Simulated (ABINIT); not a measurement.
## RbHO (P2_1/m): a self-consistent loop beyond G0W0, cycle by cycle

How far does self-consistency move the gap of RbHO (P2_1/m)?

Calculated with ABINIT 10.8.3; LDA and many-body steps on it, plane waves.

Most raw output is cut from this account.

## (1) The starting structure

It takes space group P2_1/m (No. 11, monoclinic). Conventional cell: a = 4.172 Å, b = 4.156 Å, c = 5.952 Å, α = 90.00°, β = 104.16°, γ = 90.00°. Nearest to Rb lie 4 H at 2.78 to 3.17 Å and 6 O at 2.78 to 3.31 Å. H has 3 O at 0.97 to 2.76 Å and 2 H at 2.26 Å and 4 Rb at 2.78 to 3.17 Å nearest. Nearest to O lie 3 H at 0.97 to 2.76 Å and 6 Rb at 2.78 to 3.31 Å. Farther neighbours and most contacts between anions are not listed.

The cell and positions are those that the Materials Project relaxed with its own functionals (PBE, PBE+U or r2SCAN), kept fixed.

## (2) Empty states on the mesh, 2×2×2 mesh, 90 bands

This step: ABINIT 10.8.3; DFT, LDA, plane waves, norm-conserving pseudopotentials.

The sums over transitions need many empty states on a uniform mesh; this step solves for them.

run.abi reads:

```
acell 3*1.0 Angstrom
rprim 
  4.172359117500 0.000000000000 0.000000000000
  0.000000000000 4.156202050000 0.000000000000
  -1.455681873500 0.000000000000 5.771725941300
ntypat 3
znucl 37 1 8
natom 6
typat 1 1 2 2 3 3
xred 
  0.173336760000 0.250000000000 0.288281310000
  0.826663240000 0.750000000000 0.711718690000
  0.477848900000 0.250000000000 0.922349690000
  0.522151100000 0.750000000000 0.077650310000
  0.329041530000 0.250000000000 0.769892590000
  0.670958470000 0.750000000000 0.230107410000
pp_dirpath "pseudos"
pseudos "Rb.upf, H.upf, O.upf"
ecut 36
ngkpt 2 2 2
nshiftk 1
shiftk 0 0 0
kptopt 1
chksymbreak 0
iscf -2
irdden 1
istwfk *1
nband 90
nbdbuf 8
tolwfr 1e-09
nstep 60
prtvol 0
indata_prefix "in"
outdata_prefix "out"
tmpdata_prefix "tmp"
```

On the command line:

```
> OMP_NUM_THREADS=1 mpirun -n 4 abinit run.abi > log
```

It took 41 s on 4 MPI ranks of Arm Neoverse V1, shared host; peak memory 0.38 GiB.

Numbers from this step:

```
gap                                                           : 3.002 eV
k of the valence top                                          : 0, 0, 0.5
k of the conduction bottom                                    : 0, 0, 0
least direct gap                                              : 3.062 eV
k points computed                                             : 8
lowest point of the top converged band, above the valence top : 39.35 eV
```

On this mesh the gap is 3.002 eV.

The density comes from a self-consistent run that is not shown.

## (3) Screening, 2×2×2 mesh, 82 bands, screening to 106.1 eV

The RPA dielectric matrix is built and inverted for each q.

This step: RPA screening on LDA, plane waves, norm-conserving pseudopotentials.

Changes to run.abi since step 2:

```diff
@@ -24,10 +24,11 @@
 chksymbreak 0
-iscf -2
-irdden 1
 istwfk *1
-nband 90
-nbdbuf 8
-tolwfr 1e-09
-nstep 60
-prtvol 0
+occopt 1
+irdwfk 1
+optdriver 3
+nband 82
+ecuteps 3.9
+inclvkb 2
+awtr 1
+symchi 1
 indata_prefix "in"
```

Wall time 22 s (4 MPI ranks); peak memory 1 GiB.

Numbers from this step:

```yaml
eps_infinity_with_local_fields_on_this_mesh_along_the_program_s_q_direction: 2.534
the_same_without_local_fields: 2.867
plasma_frequency: 21.00 eV
plane_waves_in_the_screening_matrix: 255
```

Local fields lower ε∞ by 12 %. On a Γ-centred mesh this coarse the value itself is usually too large, while a short band sum pulls it down.

## (4) G0W0

The self-energy is evaluated for the states that the input lists, and the levels follow from it, in one-shot runs by the linearised quasiparticle equation.

This step: G0W0 on LDA, plane waves, norm-conserving pseudopotentials.

Changes to run.abi since step 3:

```diff
@@ -27,8 +27,17 @@
 irdwfk 1
-optdriver 3
+optdriver 4
 nband 82
+gwcalctyp 0
+ecutsigx 36
+symsigma 1
+nkptgw 2
+kptgw 
+  0.0000000000 0.0000000000 0.5000000000
+  0.0000000000 0.0000000000 0.0000000000
+bdgw 
+  15 18
+  15 18
 ecuteps 3.9
-inclvkb 2
-awtr 1
-symchi 1
+irdscr 1
+ppmodel 1
 indata_prefix "in"
```

Wall time 7.9 s (4 MPI ranks); peak memory 0.83 GiB; 31 s of CPU time.

This step gave:

| Property | Result |
| --- | --- |
| G0W0 gap on the points computed | 5.492 eV |
| starting gap on the mesh | 3.002 eV |
| k of the valence top | 0, 0, 0.5 |
| k of the conduction bottom | 0, 0, 0 |
| Z at the valence top | 0.791 |
| Z at the conduction bottom | 0.871 |
| least direct G0W0 gap on the computed points | 5.561 eV |

The gap on the mesh goes from 3.00 eV to 5.49 eV, a correction of +2.49 eV.

## (5) evGW0, cycle 1

This step: evGW0 on LDA, plane waves, norm-conserving pseudopotentials.

Changes to run.abi since step 4:

```diff
@@ -29,12 +29,24 @@
 nband 82
-gwcalctyp 0
+gwcalctyp 10
 ecutsigx 36
 symsigma 1
-nkptgw 2
+nkptgw 8
 kptgw 
+  0.0000000000 0.0000000000 0.0000000000
+  0.5000000000 0.0000000000 0.0000000000
+  0.0000000000 0.5000000000 0.0000000000
+  0.5000000000 0.5000000000 0.0000000000
   0.0000000000 0.0000000000 0.5000000000
-  0.0000000000 0.0000000000 0.0000000000
+  0.5000000000 0.0000000000 0.5000000000
+  0.0000000000 0.5000000000 0.5000000000
+  0.5000000000 0.5000000000 0.5000000000
 bdgw 
-  15 18
-  15 18
+  5 22
+  5 22
+  5 22
+  5 22
+  5 22
+  5 22
+  5 22
+  5 22
 ecuteps 3.9
```

Elapsed: 88 s, on 4 MPI ranks; peak memory 1.8 GiB; 5.9 min of CPU time.

Numbers from this step:

* quasiparticle gap on the mesh: 5.96 eV
* gap of the density functional on the mesh: 3.002 eV
* k of the valence top: 0, 0, 0.5
* k of the conduction bottom: 0, 0, 0
* Z at the valence top: 0.791
* Z at the conduction bottom: 0.871
* least direct quasiparticle gap on the computed points: 6.032 eV

Against G0W0 in ABINIT (2×2×2 mesh, 82 bands, screening to 106.1 eV, Godby-Needs plasmon pole), the gap moves by +0.468 eV. This first cycle still uses the starting levels; it takes the full correction, at all points of the mesh, and its linearised value is 5.492 eV.

## (6) evGW0, cycle 2

The corrected levels of the last cycle go back in.

Changes to run.abi since step 5:

```diff
@@ -54,2 +54,3 @@
 ppmodel 1
+irdqps 1
 indata_prefix "in"
```

Run time: 88 s. Hardware: 4 MPI ranks; peak memory 1.8 GiB.

This step gave:

```
quasiparticle gap on the mesh                         : 5.85 eV
gap of the density functional on the mesh             : 3.002 eV
k of the valence top                                  : 0, 0, 0.5
k of the conduction bottom                            : 0, 0, 0
least direct quasiparticle gap on the computed points : 5.919 eV
```

Against the cycle before, the gap moves by −0.110 eV.

## (7) evGW0, cycle 3

run.abi is that of step 6.

Wall time 88 s (4 MPI ranks); peak memory 1.8 GiB.

This step gave:

- quasiparticle gap on the mesh: 5.849 eV
- gap of the density functional on the mesh: 3.002 eV
- k of the valence top: 0, 0, 0.5
- k of the conduction bottom: 0, 0, 0
- least direct quasiparticle gap on the computed points: 5.919 eV

Against the cycle before, the gap moves by −0.001 eV.

## (8) Screening, 2×2×2 mesh, 82 bands, screening to 106.1 eV

This step: RPA screening on LDA, plane waves, norm-conserving pseudopotentials.

run.abi reads:

```
acell 3*1.0 Angstrom
rprim 
  4.172359117500 0.000000000000 0.000000000000
  0.000000000000 4.156202050000 0.000000000000
  -1.455681873500 0.000000000000 5.771725941300
ntypat 3
znucl 37 1 8
natom 6
typat 1 1 2 2 3 3
xred 
  0.173336760000 0.250000000000 0.288281310000
  0.826663240000 0.750000000000 0.711718690000
  0.477848900000 0.250000000000 0.922349690000
  0.522151100000 0.750000000000 0.077650310000
  0.329041530000 0.250000000000 0.769892590000
  0.670958470000 0.750000000000 0.230107410000
pp_dirpath "pseudos"
pseudos "Rb.upf, H.upf, O.upf"
ecut 36
ngkpt 2 2 2
nshiftk 1
shiftk 0 0 0
kptopt 1
chksymbreak 0
istwfk *1
occopt 1
irdwfk 1
optdriver 3
nband 82
ecuteps 3.9
inclvkb 2
awtr 1
symchi 1
gwcalctyp 10
mbpt_sciss 3.213 eV
nqptdm 1
qptdm 
  0 0 0
indata_prefix "in"
outdata_prefix "out"
tmpdata_prefix "tmp"
```

Run time: 13 s. Hardware: 4 MPI ranks; peak memory 1 GiB; 53 s of CPU time.

This step gave:

| Quantity | Value |
| --- | --- |
| ε∞ with local fields, on this mesh, along the program's q direction | 2.164 |
| the same without local fields | 2.401 |
| plasma frequency | 21.00 eV |
| plane waves in the screening matrix | 255 |

This screening uses the functional's bands under a rigid shift, the mean opening of the cycle before.

## (9) Screening, 2×2×2 mesh, 82 bands, screening to 106.1 eV

This step: RPA screening on LDA from quasiparticle energies, plane waves, norm-conserving pseudopotentials.

Changes to run.abi since step 8:

```diff
@@ -33,7 +33,13 @@
 symchi 1
+irdqps 1
 gwcalctyp 10
-mbpt_sciss 3.213 eV
-nqptdm 1
+nqptdm 7
 qptdm 
-  0 0 0
+  0.5000000000 0.0000000000 0.0000000000
+  0.0000000000 0.5000000000 0.0000000000
+  0.5000000000 0.5000000000 0.0000000000
+  0.0000000000 0.0000000000 0.5000000000
+  0.5000000000 0.0000000000 0.5000000000
+  0.0000000000 0.5000000000 0.5000000000
+  0.5000000000 0.5000000000 0.5000000000
 indata_prefix "in"
```

mrgscr.stdin reads:

```
2
merged
q0_SCR
out_SCR
1
```

On the command line:

```
> OMP_NUM_THREADS=1 mpirun -n 4 abinit run.abi > log; mrgscr < mrgscr.stdin
```

Wall time 11 s (4 MPI ranks); peak memory 0.89 GiB; 43 s of CPU time.

Numbers from this step:

| Property | Result |
| --- | --- |
| plasma frequency | 21.00 eV |
| plane waves in the screening matrix | 255 |

This screening reads the quasiparticle levels of the cycle before.

## (10) evGW, cycle 1

This step: evGW on LDA, plane waves, norm-conserving pseudopotentials.

Changes to run.abi since step 9:

```diff
@@ -27,12 +27,10 @@
 irdwfk 1
-optdriver 3
+optdriver 4
 nband 82
-ecuteps 3.9
-inclvkb 2
-awtr 1
-symchi 1
-irdqps 1
 gwcalctyp 10
-nqptdm 7
-qptdm 
+ecutsigx 36
+symsigma 1
+nkptgw 8
+kptgw 
+  0.0000000000 0.0000000000 0.0000000000
   0.5000000000 0.0000000000 0.0000000000
@@ -44,2 +42,15 @@
   0.5000000000 0.5000000000 0.5000000000
+bdgw 
+  5 22
+  5 22
+  5 22
+  5 22
+  5 22
+  5 22
+  5 22
+  5 22
+ecuteps 3.9
+irdscr 1
+ppmodel 1
+irdqps 1
 indata_prefix "in"
```

On the command line:

```
> OMP_NUM_THREADS=1 mpirun -n 4 abinit run.abi > log
```

The job ended after 88 s (4 MPI ranks; peak memory 1.8 GiB; 5.8 min of CPU time).

This step gave:

| Property | Result |
| --- | --- |
| quasiparticle gap on the mesh | 6.504 eV |
| gap of the density functional on the mesh | 3.002 eV |
| k of the valence top | 0, 0, 0.5 |
| k of the conduction bottom | 0, 0, 0 |
| least direct quasiparticle gap on the computed points | 6.577 eV |

Against G0W0 in ABINIT (2×2×2 mesh, 82 bands, screening to 106.1 eV, Godby-Needs plasmon pole), the gap moves by +1.012 eV.

## (11) Screening, 2×2×2 mesh, 82 bands, screening to 106.1 eV

This step: RPA screening on LDA, plane waves, norm-conserving pseudopotentials.

run.abi reads:

```
acell 3*1.0 Angstrom
rprim 
  4.172359117500 0.000000000000 0.000000000000
  0.000000000000 4.156202050000 0.000000000000
  -1.455681873500 0.000000000000 5.771725941300
ntypat 3
znucl 37 1 8
natom 6
typat 1 1 2 2 3 3
xred 
  0.173336760000 0.250000000000 0.288281310000
  0.826663240000 0.750000000000 0.711718690000
  0.477848900000 0.250000000000 0.922349690000
  0.522151100000 0.750000000000 0.077650310000
  0.329041530000 0.250000000000 0.769892590000
  0.670958470000 0.750000000000 0.230107410000
pp_dirpath "pseudos"
pseudos "Rb.upf, H.upf, O.upf"
ecut 36
ngkpt 2 2 2
nshiftk 1
shiftk 0 0 0
kptopt 1
chksymbreak 0
istwfk *1
occopt 1
irdwfk 1
optdriver 3
nband 82
ecuteps 3.9
inclvkb 2
awtr 1
symchi 1
gwcalctyp 10
mbpt_sciss 3.893 eV
nqptdm 1
qptdm 
  0 0 0
indata_prefix "in"
outdata_prefix "out"
tmpdata_prefix "tmp"
```

The job ended after 13 s (4 MPI ranks; peak memory 1 GiB).

This step gave:

```
ε∞ with local fields, on this mesh, along the program's q direction : 2.113
the same without local fields                                       : 2.335
plasma frequency                                                    : 21.00 eV
plane waves in the screening matrix                                 : 255
```

This screening uses the functional's bands under a rigid shift, the mean opening of the cycle before.

## (12) Screening, 2×2×2 mesh, 82 bands, screening to 106.1 eV

This step: RPA screening on LDA from quasiparticle energies, plane waves, norm-conserving pseudopotentials.

Changes to run.abi since step 11:

```diff
@@ -33,7 +33,13 @@
 symchi 1
+irdqps 1
 gwcalctyp 10
-mbpt_sciss 3.893 eV
-nqptdm 1
+nqptdm 7
 qptdm 
-  0 0 0
+  0.5000000000 0.0000000000 0.0000000000
+  0.0000000000 0.5000000000 0.0000000000
+  0.5000000000 0.5000000000 0.0000000000
+  0.0000000000 0.0000000000 0.5000000000
+  0.5000000000 0.0000000000 0.5000000000
+  0.0000000000 0.5000000000 0.5000000000
+  0.5000000000 0.5000000000 0.5000000000
 indata_prefix "in"
```

mrgscr.stdin is that of step 9.

On the command line:

```
> OMP_NUM_THREADS=1 mpirun -n 4 abinit run.abi > log; mrgscr < mrgscr.stdin
```

The job ended after 11 s (4 MPI ranks; peak memory 0.89 GiB).

This step gave:

```
plasma frequency                    : 21.00 eV
plane waves in the screening matrix : 255
```

This screening reads the quasiparticle levels of the cycle before.

## (13) evGW, cycle 2

This step: evGW on LDA, plane waves, norm-conserving pseudopotentials.

Changes to run.abi since step 12:

```diff
@@ -27,12 +27,10 @@
 irdwfk 1
-optdriver 3
+optdriver 4
 nband 82
-ecuteps 3.9
-inclvkb 2
-awtr 1
-symchi 1
-irdqps 1
 gwcalctyp 10
-nqptdm 7
-qptdm 
+ecutsigx 36
+symsigma 1
+nkptgw 8
+kptgw 
+  0.0000000000 0.0000000000 0.0000000000
   0.5000000000 0.0000000000 0.0000000000
@@ -44,2 +42,15 @@
   0.5000000000 0.5000000000 0.5000000000
+bdgw 
+  5 22
+  5 22
+  5 22
+  5 22
+  5 22
+  5 22
+  5 22
+  5 22
+ecuteps 3.9
+irdscr 1
+ppmodel 1
+irdqps 1
 indata_prefix "in"
```

On the command line:

```
> OMP_NUM_THREADS=1 mpirun -n 4 abinit run.abi > log
```

It took 89 s on 4 MPI ranks; peak memory 1.8 GiB; 5.9 min of CPU time.

This step gave:

- quasiparticle gap on the mesh: 6.591 eV
- gap of the density functional on the mesh: 3.002 eV
- k of the valence top: 0, 0, 0.5
- k of the conduction bottom: 0, 0, 0
- least direct quasiparticle gap on the computed points: 6.665 eV

Against the cycle before, the gap moves by +0.087 eV.

## (14) Screening, 2×2×2 mesh, 82 bands, screening to 106.1 eV

This step: RPA screening on LDA, plane waves, norm-conserving pseudopotentials.

run.abi reads:

```
acell 3*1.0 Angstrom
rprim 
  4.172359117500 0.000000000000 0.000000000000
  0.000000000000 4.156202050000 0.000000000000
  -1.455681873500 0.000000000000 5.771725941300
ntypat 3
znucl 37 1 8
natom 6
typat 1 1 2 2 3 3
xred 
  0.173336760000 0.250000000000 0.288281310000
  0.826663240000 0.750000000000 0.711718690000
  0.477848900000 0.250000000000 0.922349690000
  0.522151100000 0.750000000000 0.077650310000
  0.329041530000 0.250000000000 0.769892590000
  0.670958470000 0.750000000000 0.230107410000
pp_dirpath "pseudos"
pseudos "Rb.upf, H.upf, O.upf"
ecut 36
ngkpt 2 2 2
nshiftk 1
shiftk 0 0 0
kptopt 1
chksymbreak 0
istwfk *1
occopt 1
irdwfk 1
optdriver 3
nband 82
ecuteps 3.9
inclvkb 2
awtr 1
symchi 1
gwcalctyp 10
mbpt_sciss 3.978 eV
nqptdm 1
qptdm 
  0 0 0
indata_prefix "in"
outdata_prefix "out"
tmpdata_prefix "tmp"
```

Wall time 13 s (4 MPI ranks); peak memory 1 GiB.

Numbers from this step:

```yaml
eps_infinity_with_local_fields_on_this_mesh_along_the_program_s_q_direction: 2.107
the_same_without_local_fields: 2.328
plasma_frequency: 21.00 eV
plane_waves_in_the_screening_matrix: 255
```

This screening uses the functional's bands under a rigid shift, the mean opening of the cycle before.

## (15) Screening, 2×2×2 mesh, 82 bands, screening to 106.1 eV

This step: RPA screening on LDA from quasiparticle energies, plane waves, norm-conserving pseudopotentials.

Changes to run.abi since step 14:

```diff
@@ -33,7 +33,13 @@
 symchi 1
+irdqps 1
 gwcalctyp 10
-mbpt_sciss 3.978 eV
-nqptdm 1
+nqptdm 7
 qptdm 
-  0 0 0
+  0.5000000000 0.0000000000 0.0000000000
+  0.0000000000 0.5000000000 0.0000000000
+  0.5000000000 0.5000000000 0.0000000000
+  0.0000000000 0.0000000000 0.5000000000
+  0.5000000000 0.0000000000 0.5000000000
+  0.0000000000 0.5000000000 0.5000000000
+  0.5000000000 0.5000000000 0.5000000000
 indata_prefix "in"
```

mrgscr.stdin is that of step 12.

On the command line:

```
> OMP_NUM_THREADS=1 mpirun -n 4 abinit run.abi > log; mrgscr < mrgscr.stdin
```

It took 11 s on 4 MPI ranks; peak memory 0.89 GiB; 44 s of CPU time.

This step gave:

```
plasma frequency                    : 21.00 eV
plane waves in the screening matrix : 255
```

This screening reads the quasiparticle levels of the cycle before.

(Part 1 of 2 ends here.)

[Paths, hosts, dates, memory and timing lines, banners, echoed tables and standing remarks are left out of the program output.]

[Logs are printed without paths, hosts, clocks, repeated set-up lines and the standing remarks that a program may print on its own settings, such as how far it seeks lower states.]

[Runs of the session that timed out or met a known fault of the program may be left out.]

[Hosts, paths, dates, database ids (printed as entryN), source tags and the programs' standing remarks are cut or masked in the printed files.]

[G0W0 gaps are taken among the corrected bands and points alone; a level outside them can change the order at an edge.]

[Where the unnamed code stands beside ABINIT at settings called matched, ABINIT's density can come from a denser mesh and the files from another edition; pairs whose starting gaps differed by over 0.03 eV were left out, so agreement reads better than it is.]
